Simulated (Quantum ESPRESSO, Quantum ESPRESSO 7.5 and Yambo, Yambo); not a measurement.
**CaF2 (Fluorite): G0W0 with Yambo, start to end**

Wanted: ground state, empty states, screening and self-energy for CaF2 (Fluorite).

Calculated with Quantum ESPRESSO 7.5 and Yambo 5.3.0; PBE and many-body steps on it, plane waves.

## (1) The structure

It takes space group Fm-3m (No. 225, cubic). Conventional cell: a = 5.462 Å, b = 5.462 Å, c = 5.462 Å, α = 90.00°, β = 90.00°, γ = 90.00°. Nearest to Ca lie 8 F at 2.37 Å. Nearest to F lie 4 Ca at 2.37 Å. Farther neighbours and most contacts between anions are not listed.

The cell and positions come from the Crystallography Open Database and are kept as given unless a step says otherwise.

## (2) Ground state

This step: Quantum ESPRESSO 7.5; DFT, PBE, plane waves, norm-conserving pseudopotentials.

The ground-state density comes first.

The input, pw.in:

```
&control
  calculation = 'scf'
  prefix = 'x'
  outdir = 'o'
  pseudo_dir = 'pseudo'
/
&system
  ibrav = 0
  nat = 3
  ntyp = 2
  ecutwfc = 72.0
  nbnd = 17
  force_symmorphic = .true.
/
&electrons
  conv_thr = 1e-10
  electron_maxstep = 80
  mixing_beta = 0.5
/
ATOMIC_SPECIES
  Ca 40.078 Ca.upf
  F 18.998 F.upf
CELL_PARAMETERS angstrom
  0.0000000000 2.7310000000 2.7310000000
  2.7310000000 0.0000000000 2.7310000000
  2.7310000000 2.7310000000 -0.0000000000
ATOMIC_POSITIONS crystal
  Ca 0.0000000000 0.0000000000 0.0000000000
  F 0.2500000000 0.2500000000 0.2500000000
  F 0.7500000000 0.7500000000 0.7500000000
K_POINTS automatic
  6 6 6 0 0 0
```

Run with:

```bash
$ OMP_NUM_THREADS=1 mpirun -n 8 pw.x -nk 8 -in pw.in > pw.out
```

Log:

```text
Program PWSCF v.7.5 starts

     This program is part of the open-source Quantum ESPRESSO suite
     for quantum simulation of materials; please cite
         "P. Giannozzi et al., J. Phys.:Condens. Matter 21 395502 (2009);
         "P. Giannozzi et al., J. Phys.:Condens. Matter 29 465901 (2017);
         "P. Giannozzi et al., J. Chem. Phys. 152 154105 (2020);
     in publications or presentations arising from this work. More details at
     Message from routine setup:
     using ibrav=0 with symmetry is DISCOURAGED, use correct ibrav instead

     G-vector sticks info

     bravais-lattice index     =            0
     lattice parameter (alat)  =       7.2985  a.u.
     unit-cell volume          =     274.9107 (a.u.)^3
     number of atoms/cell      =            3
     number of atomic types    =            2
     number of electrons       =        24.00
     number of Kohn-Sham states=           17
     kinetic-energy cutoff     =      72.0000  Ry
     charge density cutoff     =     288.0000  Ry
     scf convergence threshold =      1.0E-10
     mixing beta               =       0.5000
     number of iterations used =            8  plain     mixing
     Exchange-correlation= PBE
                           (   1   4   3   4   0   0   0)

     celldm(1)=   7.298533  celldm(2)=   0.000000  celldm(3)=   0.000000
     celldm(4)=   0.000000  celldm(5)=   0.000000  celldm(6)=   0.000000

     crystal axes: (cart. coord. in units of alat)
               a(1) = (   0.000000   0.707107   0.707107 )
               a(2) = (   0.707107   0.000000   0.707107 )
               a(3) = (   0.707107   0.707107  -0.000000 )

     reciprocal axes: (cart. coord. in units 2 pi/alat)
               b(1) = ( -0.707107  0.707107  0.707107 )
               b(2) = (  0.707107 -0.707107  0.707107 )
               b(3) = (  0.707107  0.707107 -0.707107 )
     Pseudo is Norm-conserving + core correction, Zval = 10.0
     Generated using ONCVPSP code by D. R. Hamann
     Using radial grid of 1766 points,  6 beta functions with:
     Pseudo is Norm-conserving + core correction, Zval =  7.0
     Generated using ONCVPSP code by D. R. Hamann
     Using radial grid of  832 points,  5 beta functions with:
     Ca               10.00    40.07800     Ca( 1.00)
     F                 7.00    18.99800     F ( 1.00)

     48 Sym. Ops., with inversion, found

   Cartesian axes

     site n.     atom                  positions (alat units)
         1        Ca     tau(   1) = (   0.0000000   0.0000000   0.0000000  )
         2        F      tau(   2) = (   0.3535534   0.3535534   0.3535534  )
         3        F      tau(   3) = (   1.0606602   1.0606602   1.0606602  )

     number of k points=    16
                       cart. coord. in units 2pi/alat
        k(    1) = (   0.0000000   0.0000000   0.0000000), wk =   0.0092593
        k(    2) = (   0.1178511   0.1178511  -0.1178511), wk =   0.0740741
        k(    3) = (   0.2357023   0.2357023  -0.2357023), wk =   0.0740741
        k(    4) = (  -0.3535534  -0.3535534   0.3535534), wk =   0.0370370
        k(    5) = (   0.2357023   0.0000000  -0.0000000), wk =   0.0555556
        k(    6) = (   0.3535534   0.1178511  -0.1178511), wk =   0.2222222
        k(    7) = (  -0.2357023  -0.4714045   0.4714045), wk =   0.2222222
        k(    8) = (  -0.1178511  -0.3535534   0.3535534), wk =   0.2222222
        k(    9) = (   0.0000000  -0.2357023   0.2357023), wk =   0.1111111
        k(   10) = (   0.4714045   0.0000000  -0.0000000), wk =   0.0555556
     [... 4 further rows ...]
        k(   15) = (  -0.1178511  -0.3535534   0.5892557), wk =   0.2222222
        k(   16) = (  -0.7071068   0.2357023   0.0000000), wk =   0.1111111

     Dense  grid:    22659 G-vectors     FFT dimensions: (  40,  40,  40)

     Initial potential from superposition of free atoms

     starting charge      23.9951, renormalised to      24.0000
     Starting wfcs are   13 randomized atomic wfcs +    4 random wfcs

     per-process dynamical memory:    19.8 Mb

     Self-consistent Calculation

     iteration #  1     ecut=    72.00 Ry     beta= 0.50

     total energy              =    -176.47160619 Ry
     estimated scf accuracy    <       0.32007899 Ry

     iteration #  2     ecut=    72.00 Ry     beta= 0.50

     total energy              =    -176.56056271 Ry
     estimated scf accuracy    <       0.04713977 Ry

     iteration #  3     ecut=    72.00 Ry     beta= 0.50

     total energy              =    -176.56919268 Ry
     estimated scf accuracy    <       0.00412791 Ry

     iteration #  4     ecut=    72.00 Ry     beta= 0.50

     total energy              =    -176.56948348 Ry
     estimated scf accuracy    <       0.00013379 Ry

     iteration #  5     ecut=    72.00 Ry     beta= 0.50

     total energy              =    -176.56950352 Ry
     estimated scf accuracy    <       0.00000999 Ry

     iteration #  6     ecut=    72.00 Ry     beta= 0.50

     total energy              =    -176.56950700 Ry
     estimated scf accuracy    <       0.00000738 Ry

     iteration #  7     ecut=    72.00 Ry     beta= 0.50

     total energy              =    -176.56950712 Ry
     estimated scf accuracy    <       0.00000088 Ry

     iteration #  8     ecut=    72.00 Ry     beta= 0.50

     total energy              =    -176.56950736 Ry
     estimated scf accuracy    <       0.00000002 Ry

     iteration #  9     ecut=    72.00 Ry     beta= 0.50

     total energy              =    -176.56950736 Ry
     estimated scf accuracy    <          5.1E-09 Ry

     iteration # 10     ecut=    72.00 Ry     beta= 0.50

     End of self-consistent calculation

          k = 0.0000 0.0000 0.0000 (  2741 PWs)   bands (ev):

   -32.6355 -16.4594 -15.6891 -13.5664 -13.5664 -13.5664   1.3055   1.3055
     1.3055   3.1430   3.1430   3.1430  10.7279  12.5857  12.5857  14.6273
    14.6273

          k = 0.1179 0.1179-0.1179 (  2806 PWs)   bands (ev):

   -32.6273 -16.5253 -15.7616 -13.5768 -13.5768 -13.4459   1.4256   1.4256
     1.5192   2.8470   3.0209   3.0209  11.3978  12.6401  12.6401  14.3921
    14.5600

          k = 0.2357 0.2357-0.2357 (  2824 PWs)   bands (ev):

   -32.6108 -16.5952 -15.9723 -13.5975 -13.5975 -13.1934   1.7081   1.7081
     1.9335   2.3615   2.7472   2.7472  12.5975  12.7468  12.7468  14.2079
    14.4263

          k =-0.3536-0.3536 0.3536 (  2824 PWs)   bands (ev):

     [... further k-points ...]

     highest occupied, lowest unoccupied level (ev):     3.3958   10.7279

!    total energy              =    -176.56950736 Ry
     estimated scf accuracy    <          6.8E-11 Ry

     The total energy is the sum of the following terms:
     one-electron contribution =     -64.35238650 Ry
     hartree contribution      =      44.91335675 Ry
     xc contribution           =     -37.07850026 Ry
     ewald contribution        =    -120.05197736 Ry

     convergence has been achieved in  10 iterations

     XML data file, charge density, pseudopotentials, collected wavefunctions

=------------------------------------------------------------------------------=
   JOB DONE.
=------------------------------------------------------------------------------=
```

It took 2.6 s on 8 MPI ranks of Arm Neoverse V2, shared host; peak memory 0.46 GiB; 20 s of CPU time.

This step gave:

```yaml
total_energy: -2402.3505 eV
gap: 7.332 eV
k_of_the_valence_top: 0, -0.5, -0.5
k_of_the_conduction_bottom: 0, 0, 0
least_direct_gap: 7.585 eV
```

The gap is indirect, with the least direct gap 0.25 eV higher.

## (3) Bands along the symmetry lines

Levels along a band path, at the cheap level, show where the edges lie and whether the meshes to come will hold them.

The input, pw.in:

```
&control
  calculation = 'bands'
  prefix = 'x'
  outdir = 'o'
  pseudo_dir = 'pseudo'
/
&system
  ibrav = 0
  nat = 3
  ntyp = 2
  ecutwfc = 72.0
  nbnd = 18
  force_symmorphic = .true.
/
&electrons
  conv_thr = 1e-9
  electron_maxstep = 80
  diago_full_acc = .true.
  diago_thr_init = 5e-6
/
ATOMIC_SPECIES
  Ca 40.078 Ca.upf
  F 18.998 F.upf
CELL_PARAMETERS angstrom
  0.0000000000 2.7310000000 2.7310000000
  2.7310000000 0.0000000000 2.7310000000
  2.7310000000 2.7310000000 -0.0000000000
ATOMIC_POSITIONS crystal
  Ca 0.0000000000 0.0000000000 0.0000000000
  F 0.2500000000 0.2500000000 0.2500000000
  F 0.7500000000 0.7500000000 0.7500000000
K_POINTS crystal
  50
  0.00000000 0.00000000 0.00000000 1
  0.06250000 0.00000000 0.06250000 1
  0.12500000 0.00000000 0.12500000 1
  0.18750000 0.00000000 0.18750000 1
  0.25000000 0.00000000 0.25000000 1
  0.31250000 0.00000000 0.31250000 1
  0.37500000 0.00000000 0.37500000 1
  0.43750000 0.00000000 0.43750000 1
  0.50000000 0.00000000 0.50000000 1
  0.51562500 0.03125000 0.51562500 1
  0.53125000 0.06250000 0.53125000 1
  0.54687500 0.09375000 0.54687500 1
  0.56250000 0.12500000 0.56250000 1
  0.57812500 0.15625000 0.57812500 1
  0.59375000 0.18750000 0.59375000 1
  0.60937500 0.21875000 0.60937500 1
  0.62500000 0.25000000 0.62500000 1
  0.37500000 0.37500000 0.75000000 1
  0.32812500 0.32812500 0.65625000 1
  0.28125000 0.28125000 0.56250000 1
  0.23437500 0.23437500 0.46875000 1
  0.18750000 0.18750000 0.37500000 1
  0.14062500 0.14062500 0.28125000 1
  0.09375000 0.09375000 0.18750000 1
  0.04687500 0.04687500 0.09375000 1
  0.00000000 0.00000000 0.00000000 1
  0.06250000 0.06250000 0.06250000 1
  0.12500000 0.12500000 0.12500000 1
  0.18750000 0.18750000 0.18750000 1
  0.25000000 0.25000000 0.25000000 1
  0.31250000 0.31250000 0.31250000 1
  0.37500000 0.37500000 0.37500000 1
  0.43750000 0.43750000 0.43750000 1
  0.50000000 0.50000000 0.50000000 1
  0.50000000 0.46875000 0.53125000 1
  0.50000000 0.43750000 0.56250000 1
  0.50000000 0.40625000 0.59375000 1
  0.50000000 0.37500000 0.62500000 1
  0.50000000 0.34375000 0.65625000 1
  0.50000000 0.31250000 0.68750000 1
  0.50000000 0.28125000 0.71875000 1
  0.50000000 0.25000000 0.75000000 1
  0.50000000 0.21875000 0.71875000 1
  0.50000000 0.18750000 0.68750000 1
  0.50000000 0.15625000 0.65625000 1
  0.50000000 0.12500000 0.62500000 1
  0.50000000 0.09375000 0.59375000 1
  0.50000000 0.06250000 0.56250000 1
  0.50000000 0.03125000 0.53125000 1
  0.50000000 0.00000000 0.50000000 1
```

Log:

```text
[banner, memory and clock lines left out]
Program PWSCF v.7.5 starts

     Atomic positions and unit cell read from directory:
     o/x.save/

     Message from routine setup:
     using ibrav=0 with symmetry is DISCOURAGED, use correct ibrav instead

     G-vector sticks info

     bravais-lattice index     =            0
     lattice parameter (alat)  =       7.2985  a.u.
     unit-cell volume          =     274.9107 (a.u.)^3
     number of atoms/cell      =            3
     number of atomic types    =            2
     number of electrons       =        24.00
     number of Kohn-Sham states=           18
     kinetic-energy cutoff     =      72.0000  Ry
     charge density cutoff     =     288.0000  Ry
     Exchange-correlation= PBE
                           (   1   4   3   4   0   0   0)

     celldm(1)=   7.298533  celldm(2)=   0.000000  celldm(3)=   0.000000
     celldm(4)=   0.000000  celldm(5)=   0.000000  celldm(6)=   0.000000

     crystal axes: (cart. coord. in units of alat)
               a(1) = (   0.000000   0.707107   0.707107 )
               a(2) = (   0.707107   0.000000   0.707107 )
               a(3) = (   0.707107   0.707107  -0.000000 )

     reciprocal axes: (cart. coord. in units 2 pi/alat)
               b(1) = ( -0.707107  0.707107  0.707107 )
               b(2) = (  0.707107 -0.707107  0.707107 )
               b(3) = (  0.707107  0.707107 -0.707107 )
     Pseudo is Norm-conserving + core correction, Zval = 10.0
     Generated using ONCVPSP code by D. R. Hamann
     Using radial grid of 1766 points,  6 beta functions with:
     Pseudo is Norm-conserving + core correction, Zval =  7.0
     Generated using ONCVPSP code by D. R. Hamann
     Using radial grid of  832 points,  5 beta functions with:
     Ca               10.00    40.07800     Ca( 1.00)
     F                 7.00    18.99800     F ( 1.00)

     48 Sym. Ops., with inversion, found

   Cartesian axes

     site n.     atom                  positions (alat units)
         1        Ca     tau(   1) = (   0.0000000   0.0000000   0.0000000  )
         2        F      tau(   2) = (   0.3535534   0.3535534   0.3535534  )
         3        F      tau(   3) = (   1.0606602   1.0606602   1.0606602  )

     number of k points=    50
                       cart. coord. in units 2pi/alat
        k(    1) = (   0.0000000   0.0000000   0.0000000), wk =   0.0400000
        k(    2) = (   0.0000000   0.0883883   0.0000000), wk =   0.0400000
        k(    3) = (   0.0000000   0.1767767   0.0000000), wk =   0.0400000
[...]
[... 38 further rows ...]
        k(   49) = (   0.0441942   0.7071068   0.0000000), wk =   0.0400000
        k(   50) = (   0.0000000   0.7071068   0.0000000), wk =   0.0400000

     Dense  grid:    22659 G-vectors     FFT dimensions: (  40,  40,  40)

     The potential is recalculated from file :
     o/x.save/charge-density

     Starting wfcs are   13 randomized atomic wfcs +    5 random wfcs

     Band Structure Calculation

     End of band structure calculation

          k = 0.0000 0.0000 0.0000 (  2741 PWs)   bands (ev):

   -32.6355 -16.4595 -15.6891 -13.5664 -13.5664 -13.5664   1.3054   1.3054
     1.3054   3.1429   3.1429   3.1429  10.7279  12.5857  12.5857  14.6273
    14.6273  14.6273

          k = 0.0000 0.0884 0.0000 (  2790 PWs)   bands (ev):

   -32.6338 -16.4750 -15.7012 -13.5704 -13.5704 -13.5390   1.3165   1.3165
[...]
14.6099  14.6099

          k = 0.0000 0.1768 0.0000 (  2806 PWs)   bands (ev):

[...]
14.5632  14.5632

          k =-0.0000 0.2652 0.0000 (  2834 PWs)   bands (ev):

[...]
k = 0.0000 0.4419-0.0000 (  2850 PWs)   bands (ev):

[...]
k =-0.0000 0.5303 0.0000 (  2830 PWs)   bands (ev):

[...]
k = 0.0000 0.6187-0.0000 (  2830 PWs)   bands (ev):

[...]
k = 0.4640 0.4640-0.0000 (  2846 PWs)   bands (ev):

[...]
k = 0.3315 0.3315-0.0000 (  2846 PWs)   bands (ev):

[...]
k = 0.3094 0.7071-0.0000 (  2834 PWs)   bands (ev):

[...]
k = 0.2210 0.7071-0.0000 (  2842 PWs)   bands (ev):

[...]
k = 0.1768 0.7071-0.0000 (  2842 PWs)   bands (ev):

[...]
k = 0.0442 0.7071 0.0000 (  2836 PWs)   bands (ev):

[...]
14.2745  16.7948

          k = 0.0000 0.7071 0.0000 (  2874 PWs)   bands (ev):

   -32.5917 -16.8005 -15.9923 -13.6693 -13.6693 -12.8914   0.7128   1.7583
     1.7583   3.0374   3.0374   3.3957  11.5404  12.9370  13.4933  14.2738
    14.2738  16.7353

     XML data file, pseudopotentials, collected wavefunctions
```

Wall time 2.8 s (8 MPI ranks); peak memory 0.42 GiB; 21 s of CPU time.

Numbers from this step:

* gap: 7.332 eV
* k of the valence top: 0.5, 0, 0.5
* k of the conduction bottom: 0, 0, 0
* least direct gap: 7.585 eV

The gap is 7.332 eV, as in the run before at this level.

The electronic bands at the labelled points (eV, zero at the top of the highest filled band):

```csv
point,band 9,band 10,band 11,band 12,band 13,band 14,band 15,band 16
Γ,-2.09,-0.25,-0.25,-0.25,7.33,9.19,9.19,11.23
halfway,-1.60,-1.13,-0.25,-0.25,8.63,9.51,9.61,10.51
X,-1.64,-0.36,-0.36,0.00,8.14,9.54,10.10,10.88
halfway,-1.60,-0.43,-0.38,-0.02,8.22,9.59,10.02,10.67
U,-1.49,-0.64,-0.44,-0.10,8.40,9.73,9.83,10.36
jump to K,-1.49,-0.64,-0.44,-0.10,8.40,9.73,9.83,10.36
halfway,-1.33,-1.17,-0.80,-0.22,8.82,9.29,9.58,10.57
Γ,-2.09,-0.25,-0.25,-0.25,7.33,9.19,9.19,11.23
halfway,-1.67,-0.81,-0.50,-0.50,8.63,9.30,9.30,10.85
L,-1.28,-1.23,-0.83,-0.83,9.40,9.40,9.77,10.77
halfway,-1.26,-0.96,-0.49,-0.42,8.75,9.58,9.88,10.33
W,-1.03,-1.03,-0.27,-0.09,8.47,9.76,9.95,9.95
halfway,-1.47,-0.56,-0.32,-0.04,8.29,9.64,9.95,10.48
X,-1.64,-0.36,-0.36,0.00,8.14,9.54,10.10,10.88
```

(Continued in part 2 of 2.)

[Paths, hosts, dates, memory and timing lines, banners, echoed tables and standing remarks are left out of the program output.]

[Logs are printed without paths, hosts, clocks, repeated set-up lines and the standing remarks that a program may print on its own settings, such as how far it seeks lower states.]

[Runs of the session that timed out or met a known fault of the program may be left out.]

[Hosts, paths, dates, database ids (printed as entryN), source tags and the programs' standing remarks are cut or masked in the printed files.]
